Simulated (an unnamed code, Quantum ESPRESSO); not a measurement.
## CdS (Hawleyite): heat capacity C_V against temperature, fitted and tested on a withheld row

System: CdS (Hawleyite), 1 Cd and 1 S in the cell, space group F-43m. Cell as run: a = 4.074, b = 4.074, c = 4.074 Å, angles 60.0, 60.0, 60.0°, 2 atoms.

Method: DFT LDA, scalar-relativistic, plane waves, GBRV ultrasoft pseudopotentials (Quantum ESPRESSO 7.5). Settings shared by all rows: cutoff 40 Ry, 8×8×8 k-mesh, fixed occupations, 4×4×4 q-mesh, acoustic sum rule “crystal”, DOS mesh 14×14×14. QE GBRV and the unnamed code, PseudoDojo differ by 1.9 cm⁻¹ in the root mean square and by 2.7 cm⁻¹ at most, 0.9 % of the highest mode compared (acoustic modes at Γ left out; ph.x's values are those before the sum rule); the two use different potentials, and the cell was not relaxed for the second set. These are harmonic frequencies at zero temperature: anharmonic shifts and linewidths and thermal expansion are left out. The unnamed code's log warns that force constants on this k mesh are to be taken as unconverged, an error that the frequencies of both programs share.

Harmonic thermodynamic functions per atom, summed over the density of states scaled to three modes an atom; melting is ignored.

Results; the value marked ? is withheld:

```
temperature (K)  heat capacity C_V (J/mol-atom/K)
              0                              0.00
             50                              8.70
            100                             14.76
            200                             21.01
            300                             23.01
            400                                 ?
            500                             24.21
            600                             24.43
            700                             24.56
            800                             24.65
            900                             24.71
           1000                             24.76
```

**Question.** What heat capacity C_V should the row at temperature = 400 K hold? Fit a suitable law to the other rows.

**Law.** At high temperature the harmonic heat capacity approaches 3R as C_V = 3R (1 − Θ²/20T² + b/T⁴), a parabola in 1/T², with Θ the second-moment Debye temperature. Only rows above 0.85 × 3R are used. In symbols, C_V = c0 + c1 w + c2 w², w = 10⁴/T², with heat capacity C_V in J/mol-atom/K.

**Fit.** Least squares on 7 rows gives c0 = 24.9434, c1 = -18.9024 and c2 = 13.5274.

```
temperature (K)         w  computed     fit  computed − fit
            300   0.11111     23.01  23.010           0.000
            500      0.04     24.21  24.209           0.001
            600  0.027778     24.43  24.429           0.001
            700  0.020408     24.56  24.563          -0.003
            800  0.015625     24.65  24.651          -0.001
            900  0.012346     24.71  24.712          -0.002
           1000      0.01     24.76  24.756           0.004
```

The intercept, 24.94, stands against 3R = 24.94 J/(mol K). From the linear term, Θ = √(−20 × 10⁴ c1 / c0) = 389 K.

**Prediction.** At temperature = 400 K, w = 0.0625, so the law predicts 23.815 J/mol-atom/K. The computed value is 23.82 J/mol-atom/K, within one unit of its last digit of the prediction. The row lies between fitted rows, so this is an interpolation. The miss is of the size of the rounding of the printed values.

Wall times in the study that this comes from, which may hold more runs than are used here (LDA, CdS, 2 atoms, k-mesh 8×8×8, cutoff 40 Ry), on shared hosts:

| program | run | q-mesh | hardware | wall time |
| --- | --- | --- | --- | --- |
| Quantum ESPRESSO's pw.x | SCF | – | 4 MPI ranks of Intel Xeon 6975P-C (Granite Rapids) | 6 s |
| Quantum ESPRESSO's ph.x | phonons by linear response | 4×4×4 | 4 MPI ranks of Intel Xeon 6975P-C (Granite Rapids) | 28 min |
| Quantum ESPRESSO's matdyn.x | phonon density of states | 4×4×4 | 1 thread of Intel Xeon 6975P-C (Granite Rapids) | 2.8 s |

Each time is that of one step. Some steps read the files of earlier runs, which need not all be listed here.

[Host names and launcher messages were left out of these logs when they were recorded.]

[Logs are printed without paths, hosts, clocks, repeated set-up lines and the standing remarks that a program may print on its own settings, such as how far it seeks lower states.]

[Hosts, paths, dates, database ids (printed as entryN), source tags and the programs' standing remarks are cut or masked in the printed files.]
